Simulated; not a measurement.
# C (Fd-3m, 2 atoms in the cell): stress along the axis against strain, fitted and tested on a withheld row

System: C (Fd-3m, 2 atoms in the cell), 2 C in the cell. From the study “C (Fd-3m, 2 atoms in the cell) under uniaxial strain along [001]”.

Method: DFT PBE, scalar-relativistic, plane waves, PAW; PAW set soft_1. Settings shared by all rows: cutoff 420 eV, 12×12×12 k-mesh. Only the zone centre was solved, so an instability at another wavevector cannot show here.

Stress is positive in compression; energies are extrapolated to zero smearing, and E0 is that at rest; the edges not held and the atoms are relaxed in each cell.

The table, with one value held back:

| strain (%) | stress along the axis (GPa) |
| --- | --- |
| -4 | 41.90 |
| -3 | 31.28 |
| -2 | 20.74 |
| -1 | ? |
| 0 | 0.00 |
| 1 | -10.16 |
| 2 | -20.17 |
| 3 | -29.99 |
| 4 | -39.62 |

What stress along the axis should the row at strain = -1 % hold? Fit a suitable law to the other rows.

**Law.** Hooke's law makes the stress proportional to the strain at first, and higher-order elasticity bends the line, so a cubic is fitted; stress is positive in compression. In symbols, σ = c0 + c1 x + c2 x² + c3 x³, x in %, with stress along the axis in GPa.

**Fit.** Least squares on 8 rows gives c0 = 0.0021193, c1 = -10.2394, c2 = 0.071176 and c3 = 0.0030864.

| strain (%) | computed | fit | computed − fit |
| --- | --- | --- | --- |
| -4 | 41.90 | 41.901 | -0.001 |
| -3 | 31.28 | 31.278 | 0.002 |
| -2 | 20.74 | 20.741 | -0.001 |
| 0 | 0.00 | 0.002 | -0.002 |
| 1 | -10.16 | -10.163 | 0.003 |
| 2 | -20.17 | -20.167 | -0.003 |
| 3 | -29.99 | -29.992 | 0.002 |
| 4 | -39.62 | -39.619 | -0.001 |

The slope at zero strain gives a Young’s modulus of −100 c1 = 1020 GPa along [001].

**Prediction.** At strain = -1 % the law predicts 10.310 GPa. The computed value is 10.30 GPa, 0.010 below the prediction (0.1 % of it). The row lies between fitted rows, so this is an interpolation. The miss is 4.6 times the rms residual of the fit, 0.002.

Wall times in the study that this comes from, which may hold more runs than are used here (PBE, C, 2 atoms, k-mesh 12×12×12, cutoff 420 eV), all on 4 threads of Intel Xeon at 2.50GHz (Skylake/Cascade Lake), shared host:

| run | runs | wall time |
| --- | --- | --- |
| cell relaxation | 10 | 2.1 to 7.4 s each |
| DFPT phonons | 9 | 14 to 43 s each |

[Hosts, paths, dates, database ids (printed as entryN), source tags and the programs' standing remarks are cut or masked in the printed files.]
